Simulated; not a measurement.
## Bi_Al in AlN (F-43m): charge-transition levels and formation energies

Aim: at which Fermi levels does Bi_Al in AlN (F-43m) change its charge? The model is a cell of 54 host atoms with 1 Al taken out and 1 Bi put in.

Calculated with an electronic-structure code; place-levels on r2SCAN runs: charge-transition levels and formation energies with image-charge correction and potential alignment at the atomic sites; PAW set soft_1.

### Step 1. Set-up

The cell holds 54 atoms: 26 Al, 27 N and 1 Bi. Its edges and angles: a = 9.269 Å, b = 9.269 Å, c = 9.269 Å, α = 60.0°, β = 60.0°, γ = 60.0°. It derives from AlN (space group F-43m). Nearest the centre at fractional (0.333, 0.667, 0.667): Bi35 at 0.00 Å, N34 at 1.89 Å, N30 at 1.89 Å, N18 at 1.89 Å, N36 at 1.89 Å, Al23 at 3.09 Å, Al31 at 3.09 Å, Al5 at 3.09 Å.

Structure file:

```xyz
54
Lattice="0.0000 6.5542 6.5542 6.5542 0.0000 6.5542 6.5542 6.5542 0.0000" Properties=species:S:1:pos:R:3 pbc="T T T"
Al    0.0000    0.0000    0.0000
N     1.0924    1.0924    1.0924
Al    2.1847    2.1847    0.0000
N     3.2771    3.2771    1.0924
Al    4.3695    4.3695    0.0000
N     5.4618    5.4618    1.0924
Al    2.1847    0.0000    2.1847
N     3.2771    1.0924    3.2771
Al    4.3695    2.1847    2.1847
N     5.4618    3.2771    3.2771
Al    6.5542    4.3695    2.1847
N     7.6466    5.4618    3.2771
Al    4.3695    0.0000    4.3695
N     5.4618    1.0924    5.4618
Al    6.5542    2.1847    4.3695
N     7.6466    3.2771    5.4618
Al    8.7389    4.3695    4.3695
N     9.8313    5.4618    5.4618
Al    0.0000    2.1847    2.1847
N     1.0924    3.2771    3.2771
Al    2.1847    4.3695    2.1847
N     3.2771    5.4618    3.2771
Al    4.3695    6.5542    2.1847
N     5.4618    7.6466    3.2771
Al    2.1847    2.1847    4.3695
N     3.2771    3.2771    5.4618
Al    4.3695    4.3695    4.3695
N     5.4618    5.4618    5.4618
Al    6.5542    6.5542    4.3695
N     7.6466    7.6466    5.4618
Al    4.3695    2.1847    6.5542
N     5.4618    3.2771    7.6466
Al    6.5542    4.3695    6.5542
N     7.6466    5.4618    7.6466
Bi    8.7389    6.5542    6.5542
N     9.8313    7.6466    7.6466
Al    0.0000    4.3695    4.3695
N     1.0924    5.4618    5.4618
Al    2.1847    6.5542    4.3695
N     3.2771    7.6466    5.4618
Al    4.3695    8.7389    4.3695
N     5.4618    9.8313    5.4618
Al    2.1847    4.3695    6.5542
N     3.2771    5.4618    7.6466
Al    4.3695    6.5542    6.5542
N     5.4618    7.6466    7.6466
Al    6.5542    8.7389    6.5542
N     7.6466    9.8313    7.6466
Al    4.3695    4.3695    8.7389
N     5.4618    5.4618    9.8313
Al    6.5542    6.5542    8.7389
N     7.6466    7.6466    9.8313
Al    8.7389    8.7389    8.7389
N     9.8313    9.8313    9.8313
```

Screening for the image-charge correction: ε∞ = 4.64, ε0 = 8.51, computed on the host (DFPT, PBEsol, on the r2SCAN cell), and a cell off the functional's own equilibrium shifts the ionic part.

The cell's shortest repeat is 9.3 Å.

### Step 2. Charge states

Levels follow from differences of total energies between charge states, each relaxed by itself.

Random displacements of about 0.05 Å break the site symmetry at the start, so that the relaxation can reach a distorted minimum if there is one. Forces are taken at one point at (¼, ¼, ¼). The cell holds 1 electron more than the neutral one, with a uniform background that keeps it neutral on the whole. The electron count is odd, so at least one spin is unpaired; this run locks the moment at 1 μB.

The sampling was tested on the host first: at the k-points planned (1x1x1 shifted 0.25 0.25 0.25) its energy lies 0.045 eV an atom from the dense-mesh value, so the final energies take a denser sampling.

One state's input; the others differ in charge, spin, start and seed, and in occupations where the table says so.

qm1_M1.relax/input.yaml

```yaml
crystal:
  lattice:
    - [0.0, 6.55418986, 6.55418986]
    - [6.55418986, 0.0, 6.55418986]
    - [6.55418986, 6.55418986, 0.0]
  atoms:
    - { symbol: Al, position: [0.0, 0.0, 0.0] }
    - { symbol: "N", position: [0.08333333, 0.08333333, 0.08333333] }
    - { symbol: Al, position: [0.0, 0.0, 0.33333333] }
    - { symbol: "N", position: [0.08333333, 0.08333333, 0.41666667] }
    - { symbol: Al, position: [0.0, 0.0, 0.66666667] }
    - { symbol: "N", position: [0.08333333, 0.08333333, 0.75] }
    - { symbol: Al, position: [0.0, 0.33333333, 0.0] }
    - { symbol: "N", position: [0.08333333, 0.41666667, 0.08333333] }
    - { symbol: Al, position: [0.0, 0.33333333, 0.33333333] }
    - { symbol: "N", position: [0.08333333, 0.41666667, 0.41666667] }
    - { symbol: Al, position: [0.0, 0.33333333, 0.66666667] }
    - { symbol: "N", position: [0.08333333, 0.41666667, 0.75] }
    - { symbol: Al, position: [0.0, 0.66666667, 0.0] }
    - { symbol: "N", position: [0.08333333, 0.75, 0.08333333] }
    - { symbol: Al, position: [0.0, 0.66666667, 0.33333333] }
    - { symbol: "N", position: [0.08333333, 0.75, 0.41666667] }
    - { symbol: Al, position: [0.0, 0.66666667, 0.66666667] }
    - { symbol: "N", position: [0.08333333, 0.75, 0.75] }
    - { symbol: Al, position: [0.33333333, 0.0, 0.0] }
    - { symbol: "N", position: [0.41666667, 0.08333333, 0.08333333] }
    - { symbol: Al, position: [0.33333333, 0.0, 0.33333333] }
    - { symbol: "N", position: [0.41666667, 0.08333333, 0.41666667] }
    - { symbol: Al, position: [0.33333333, 0.0, 0.66666667] }
    - { symbol: "N", position: [0.41666667, 0.08333333, 0.75] }
    - { symbol: Al, position: [0.33333333, 0.33333333, 0.0] }
    - { symbol: "N", position: [0.41666667, 0.41666667, 0.08333333] }
    - { symbol: Al, position: [0.33333333, 0.33333333, 0.33333333] }
    - { symbol: "N", position: [0.41666667, 0.41666667, 0.41666667] }
    - { symbol: Al, position: [0.33333333, 0.33333333, 0.66666667] }
    - { symbol: "N", position: [0.41666667, 0.41666667, 0.75] }
    - { symbol: Al, position: [0.33333333, 0.66666667, 0.0] }
    - { symbol: "N", position: [0.41666667, 0.75, 0.08333333] }
    - { symbol: Al, position: [0.33333333, 0.66666667, 0.33333333] }
    - { symbol: "N", position: [0.41666667, 0.75, 0.41666667] }
    - { symbol: Bi, position: [0.33333333, 0.66666667, 0.66666667] }
    - { symbol: "N", position: [0.41666667, 0.75, 0.75] }
    - { symbol: Al, position: [0.66666667, 0.0, 0.0] }
    - { symbol: "N", position: [0.75, 0.08333333, 0.08333333] }
    - { symbol: Al, position: [0.66666667, 0.0, 0.33333333] }
    - { symbol: "N", position: [0.75, 0.08333333, 0.41666667] }
    - { symbol: Al, position: [0.66666667, 0.0, 0.66666667] }
    - { symbol: "N", position: [0.75, 0.08333333, 0.75] }
    - { symbol: Al, position: [0.66666667, 0.33333333, 0.0] }
    - { symbol: "N", position: [0.75, 0.41666667, 0.08333333] }
    - { symbol: Al, position: [0.66666667, 0.33333333, 0.33333333] }
    - { symbol: "N", position: [0.75, 0.41666667, 0.41666667] }
    - { symbol: Al, position: [0.66666667, 0.33333333, 0.66666667] }
    - { symbol: "N", position: [0.75, 0.41666667, 0.75] }
    - { symbol: Al, position: [0.66666667, 0.66666667, 0.0] }
    - { symbol: "N", position: [0.75, 0.75, 0.08333333] }
    - { symbol: Al, position: [0.66666667, 0.66666667, 0.33333333] }
    - { symbol: "N", position: [0.75, 0.75, 0.41666667] }
    - { symbol: Al, position: [0.66666667, 0.66666667, 0.66666667] }
    - { symbol: "N", position: [0.75, 0.75, 0.75] }
  host:
    repeats: [3, 3, 3]
    atoms:
      - { symbol: Al, position: [0.0, 0.0, 0.0] }
      - { symbol: "N", position: [0.25, 0.25, 0.25] }
total_charge: -1
basis:
  ecutwfc: 500
  xc_grid: 2
hamiltonian:
  xc: r2scan
  pseudopotentials: { kind: paw, paw: { folder: soft_1 } }
kpoints:
  mp_grid: { grid: [1, 1, 1], shift: [0.25, 0.25, 0.25] }
magnetization:
  spin_polarized: true
  initial_magnetization: 1
  spin_locking: { lock_magnetization: hard }
scf:
  occupations: { method: fixed }
  max_iter: 60
output:
  forces: true
  charged_corrections:
    epsilon: 4.64
    static_epsilon: 8.51
    defect_position: [0.333333, 0.666667, 0.666667]
relax:
  f_tol: 0.02
  max_steps: 80
  random_displacement: { amplitude: 0.05, seed: 8691 }
checkpoint:
  write: "../qm1_M1.relax.run"
  compress: false
  write_wavefunctions: true
  write_every: 100000
```

Started as:

```sh
dft run input.yaml --threads 4 --pin off --max-ram 7536MiB --backend cpu --events-out ev --progress --plain --runs-dir out
```

The relaxed structure is kept and the sampling changed to a 2×2×2 shifted mesh.

The run of this state that the levels use, under r2SCAN:

qm1_M1.point/input.yaml

```yaml
crystal:
  checkpoint: "../qm1_M1.relax.run"
  host: checkpoint
total_charge: -1
basis:
  ecutwfc: 500
  xc_grid: 2
hamiltonian:
  xc: r2scan
  pseudopotentials: { kind: paw, paw: { folder: soft_1 } }
kpoints:
  mp_grid: { grid: [2, 2, 2], shift: [0.5, 0.5, 0.5] }
magnetization:
  spin_polarized: true
  initial_magnetization: 1
  spin_locking: { lock_magnetization: hard }
scf:
  occupations: { method: fermi_dirac, width: 0.01 }
  max_iter: 60
output:
  forces: true
  eigenvalues: true
  charged_corrections:
    epsilon: 4.64
    static_epsilon: 8.51
    defect_position: [0.333333, 0.666667, 0.666667]
  eigenstates: { localisation: true }
  populations: true
  efg: {}
  band_densities: [{ bands: [v1, v1] }, { bands: [c1, c1] }]
  write_density: true
  write_potential: true
  volumetric_format: npy
checkpoint:
  read: "../qm1_M1.relax.run"
  write: "../qm1_M1.point.run"
  compress: false
  write_wavefunctions: false
  write_every: 100000
```

Relaxations under r2SCAN at one point at (¼, ¼, ¼); times on 4 threads of Arm Neoverse V1, shared host:

| charge | moment (μB) | occupations | outcome | steps | largest displacement against the far atoms (Å) | time |
| --- | --- | --- | --- | --- | --- | --- |
| −1 | 1 | fixed | converged | 27 | 0.40 | 9.1 min |
| 0 | 0 | fixed | converged | 8 | 0.35 | 71 s |
| +1 | 1 | fixed | converged | 6 | 0.28 | 2.1 min |

Single points under r2SCAN at a 2×2×2 shifted mesh; times on 4 threads of Arm Neoverse V1, shared host:

| charge | moment (μB) | occupations | outcome | time |
| --- | --- | --- | --- | --- |
| −1 | 1 | fermi-dirac | converged | 2.2 min |
| 0 | 0 | fermi-dirac | converged | 48 s |
| +1 | 1 | fermi-dirac | converged | 2 min |

Distances (Å) from Bi35 to the nearest atoms after relaxation with r2SCAN:

| charge | moment (μB) | 1. | 2. | 3. | 4. | 5. | 6. |
| --- | --- | --- | --- | --- | --- | --- | --- |
| −1 | 1 | N 2.23 | N 2.23 | N 2.23 | N 2.42 | Al 2.92 | Al 2.92 |
| 0 | 0 | N 2.21 | N 2.22 | N 2.22 | N 2.22 | Al 3.10 | Al 3.10 |
| +1 | 1 | N 2.15 | N 2.15 | N 2.15 | N 2.16 | Al 3.15 | Al 3.15 |

### Step 3. Levels against the band edges, r2SCAN

A charged cell interacts with its images and the background, and its potential has another zero than the host's. place-levels removes the first by a point-charge model, screened by the static dielectric constant since the ions have relaxed around the charge, and the second by comparing potentials at atoms far from the defect.

The host is a run of the defect-free crystal in the same cutoffs, grids and k-points, so that basis and sampling errors cancel in part in the differences. The host is run in a cell of 2 atoms on a matching mesh. Its band edges are searched through the zone by a band path, so the gap is smaller than, or equal to, that on the mesh. Chemical potentials are energies per atom of Al (fcc) and Bi (A7 rhombohedral), run with the same functional and cutoff.

levels.point.yaml

```yaml
host:
  run: host.point.run
states: [qm1_M1.point.run, q0.point.run, qp1_M1.point.run]
geometry_from:
  qm1_M1.point.run: qm1_M1.relax.run
  q0.point.run: q0.relax.run
  qp1_M1.point.run: qp1_M1.relax.run
  host.point.run: host.relax.run
chemical_potentials:
  Al:
    energy: -540.418346
    dataset: <sha256 of the dataset>
  Bi:
    energy: -12413.333252
    dataset: "<sha256 of the dataset>"
epsilon: 4.64
static_epsilon: 8.51
vertical:
  - { from: qm1_M1.point.run, to: qm1_M1.point_neutral.run }
  - { from: qp1_M1.point.run, to: qp1_M1.point_neutral.run }
```

Started as:

```sh
dft place-levels levels.point.yaml -- --threads 4 --pin off --max-ram 7536MiB
```

Numbers of over 12 decimals in the logs are rounded to 6 here.

Log:

```text
[... repeated set-up lines and file paths are left out, and long positions are rounded to six places ...]
(+1/0) 2.655 eV above the valence edge, 1.263 eV under the conduction edge
(0/-1) 4.252 eV above the valence edge, in the conduction band
formation energy of charge +1: +5.797 eV with the Fermi level at the valence edge
formation energy of charge 0: +8.452 eV with the Fermi level at the valence edge
formation energy of charge -1: +12.703 eV with the Fermi level at the valence edge
vertical -1 to 0: no energy, since no alignment is typed
  the change from vertical[0].from (qm1_M1.point.run) to vertical[0].to (qm1_M1.point_neutral.run): by its potential at epsilon 4.64 it stands at 0.330 0.665 0.665, with an rms radius of about 1.9 Å (1.1 1.1 1.1 Å across the planes of the cell's vectors); [...]
vertical +1 to 0: no energy, since no alignment is typed
  the change from vertical[1].from (qp1_M1.point.run) to vertical[1].to (qp1_M1.point_neutral.run): by its potential at epsilon 4.64 it stands at 0.386 0.718 0.719, with an rms radius of about 1.5 Å (0.9 0.9 0.9 Å across the planes of the cell's vectors); [...]
  edges by r2scan, gap 3.918 eV; the host is sampled to repeats of 18.54 Å
  the defect's cells are sampled to repeats of 18.54 Å, like sampling
  charge +1: -36941.6531 eV with its correction of +0.821 eV, at epsilon 8.51, aligned at sites: +0.5254 eV, mean over 19 atomic sites at or beyond 4.63 Å from the host's site at [0.3332, 0.6666, 0.6666] by the defect at [0.3333, 0.6667, 0.6667], with [...]
  charge 0: +0.000 eV for its dipole among its images, +0.000 omitted
  charge -1: -36921.3450 eV with its correction of -0.314 eV, at epsilon 8.51, aligned at sites: +0.6098 eV, mean over 19 atomic sites at or beyond 4.63 Å from the host's site at [0.3332, 0.6666, 0.6666] by the defect at [0.3333, 0.6667, 0.6667], with [...]
  of states[2] (qp1_M1.point.run): its alignment with the host at atomic sites is doubtful: the mean over the far sites moves by +0.1090 eV from their farther parts to their nearer, more than 0.05 eV. [...]
  of states[1] (q0.point.run): its alignment with the host at atomic sites is doubtful: the mean over the far sites moves by +0.2793 eV from their farther parts to their nearer, more than 0.05 eV. [...]
  of states[0] (qm1_M1.point.run): its alignment with the host at atomic sites is doubtful: the mean over the far sites moves by +0.3667 eV from their farther parts to their nearer, more than 0.05 eV. [...]
  of vertical[0].from (qm1_M1.point.run): stability_check_not_made
  of vertical[1].from (qp1_M1.point.run): stability_check_not_made
```

Wall time 0.37 s (4 threads of Arm Neoverse V1, shared host).

Levels between the charges placed, in eV above the valence top:

|  | gap (eV) | (+1/0) | (0/−1) |
| --- | --- | --- | --- |
| r2SCAN | 3.92 | 2.65 | 4.25 |

Corrections by state:

| charge | moment (μB) | image terms and alignment (eV) | band filling (eV) | ε used | over the lowest of its charge, as the program ranks them, band filling apart (eV) |
| --- | --- | --- | --- | --- | --- |
| +1 | 1.0 | 0.821 | - | 8.51 | 0.000 |
| 0 | 0.0 | 0.000 | - | - | 0.000 |
| −1 | 1.0 | -0.314 | - | 8.51 | 0.000 |

The charged structures listed were also run neutral, and place-levels reads from each pair, by the potential or the spins, how wide the charge is by which they differ; that can be the carrier of either run.

| charge | rms radius (Å) | spread where it is widest against the cell (Å) | wide from (Å) | reading |
| --- | --- | --- | --- | --- |
| +1 | 1.5 | 0.87 | 1.31 | narrow |
| −1 | 1.9 | 1.08 | 1.31 | narrow |

The neutral runs of these pairs need not share the spin of the lowest neutral state, and very wide values only mean spread over the cell.

From the program's caveats on the states, each cut to its opening words:

- charge +1 (1 μB): its alignment with the host at atomic sites is doubtful: the mean over the far sites moves by +0.1090 eV from their farther parts to their nearer, more than [...]
- charge +1 (1 μB), −1 (1 μB): flagged: stability check not made
- charge 0: its alignment with the host at atomic sites is doubtful: the mean over the far sites moves by +0.2793 eV from their farther parts to their nearer, more than [...]
- charge −1 (1 μB): its alignment with the host at atomic sites is doubtful: the mean over the far sites moves by +0.3667 eV from their farther parts to their nearer, more than [...]

The host's formation energy from the elements is -1.603 eV per atom; it sets how far the chemical potentials can move.

Limit set by the element alone; other compounds of these elements are not counted. Chemical potentials from the elements' reference states: Al 0.00 eV, N -3.21 eV, Bi 0.00 eV. Formation energies (Al-rich), with the Fermi level at the valence top and at the conduction bottom (gap 3.92 eV):

| charge | at valence top (eV) | at conduction bottom (eV) | correction included (eV) |
| --- | --- | --- | --- |
| +1 | 5.80 | 9.71 | 0.82 |
| 0 | 8.45 | 8.45 | 0.00 |
| −1 | 12.70 | 8.79 | -0.31 |

```csv
Fermi level (eV),lowest formation energy (eV)
0.00,5.80
0.36,6.15
0.71,6.51
1.07,6.86
1.42,7.22
1.78,7.58
2.14,7.94
2.49,8.29
2.85,8.45
3.21,8.45
3.56,8.45
3.92,8.45
```

Limit set by the element alone; other compounds of these elements are not counted. Chemical potentials from the elements' reference states: N 0.00 eV, Al -3.21 eV, Bi 0.00 eV. Formation energy by charge state (N-rich; gap 3.92 eV):

| charge | at valence top (eV) | at conduction bottom (eV) | correction included (eV) |
| --- | --- | --- | --- |
| +1 | 2.59 | 6.51 | 0.82 |
| 0 | 5.25 | 5.25 | 0.00 |
| −1 | 9.50 | 5.58 | -0.31 |

(Fermi level (eV), lowest formation energy (eV)): (0.00, 2.59), (0.36, 2.95), (0.71, 3.30), (1.07, 3.66), (1.42, 4.01), (1.78, 4.37), (2.14, 4.73), (2.49, 5.09), (2.85, 5.25), (3.21, 5.25), (3.56, 5.25), (3.92, 5.25)

### Step 4. The same at the relaxations' own k-points

The relaxations' own energies give the levels at their sampling, for comparison.

levels.relax_mesh.yaml

```yaml
host:
  run: host.relax.run
states: [qm1_M1.relax.run, q0.relax.run, qp1_M1.relax.run]
chemical_potentials:
  Al:
    energy: -540.418346
    dataset: <sha256 of the dataset>
  Bi:
    energy: -12413.333252
    dataset: "<sha256 of the dataset>"
```

Started as:

```sh
dft place-levels levels.relax_mesh.yaml -- --threads 4 --pin off --max-ram 7536MiB
```

Log:

```text
(+1/0) 2.375 eV above the valence edge, 1.495 eV under the conduction edge
(0/-1) 4.213 eV above the valence edge, in the conduction band
formation energy of charge +1: +5.856 eV with the Fermi level at the valence edge
formation energy of charge 0: +8.231 eV with the Fermi level at the valence edge
formation energy of charge -1: +12.444 eV with the Fermi level at the valence edge
  edges by r2scan, gap 3.870 eV; the host is sampled to repeats of 9.27 Å
[... the lines on each state left out ...]
```

Elapsed: 0.12 s, on 4 threads.

Levels between neighbouring charges, in eV above the valence top:

|  | gap (eV) | (+1/0) | (0/−1) |
| --- | --- | --- | --- |
| one point at (¼, ¼, ¼) | 3.87 | 2.37 | 4.21 |
| a 2×2×2 shifted mesh | 3.92 | 2.65 | 4.25 |

Going from one point at (¼, ¼, ¼) to a 2×2×2 shifted mesh moves the levels that carry no band-filling term by up to 0.28 eV and formation energies against the elements by up to 0.26 eV.

### Step 5. What came out

```json
{
 "gap of the host": "3.92 eV (r2SCAN)",
 "level (plus 1/0)": "2.65 eV above the valence top",
 "level (0/minus 1)": "4.25 eV above the valence top, past the conduction bottom",
 "lowest of the charges placed, just above the valence top (0.02 eV)": "+1",
 "lowest of the charges placed, just below the conduction bottom (0.02 eV)": "0",
 "lowest formation energy at mid-gap of the charges run, Al-rich": "7.76 eV",
 "lowest formation energy at mid-gap of the charges run, N-rich": "4.55 eV"
}
```

**Reading.** Of the charges placed (−1, 0 and +1), the lowest changes at 2.65 eV (+1/0) above the valence top, in a gap of 3.92 eV. Charges above +1 were not placed, so these runs say nothing of levels that involve them. States placed: +1 at 1 μB; 0 at 0 μB; −1 at 1 μB. Other spin states or structures, where not listed, weren't placed. Bi is taken at its element; compounds, which aren't counted here, bound the chemical potentials and would shift these formation energies. Going from one point at (¼, ¼, ¼) to a 2×2×2 shifted mesh moves the levels that carry no band-filling term by up to 0.28 eV and formation energies against the elements by up to 0.26 eV. The program doubts the alignment of potentials for at least one state, a sign that the cell is small. What this leaves open: r2SCAN makes the gap too small and tends to spread out bound carriers; where a gas molecule sets a chemical potential or the host's formation energy, its binding is uncorrected; spin–orbit coupling, which can matter with heavy atoms, is left out; force components of up to 0.24 eV/Å remain in a run at the final settings.

[Logs are printed without paths, hosts, clocks, repeated set-up lines and the standing remarks that a program may print on its own settings, such as how far it seeks lower states.]

[Hosts, paths, dates, database ids (printed as entryN), source tags and the programs' standing remarks are cut or masked in the printed files.]

[Where a table of states has a column of steps, it counts the stored structures, which are thinned; the runs took as many ionic steps or more.]

[A defect's name tells the site on which it was built; relaxed atoms can leave that site.]

[For some hosts the program warned that the k-mesh of the response run may be too coarse for force constants and the static dielectric constant; such warnings are not shown here.]
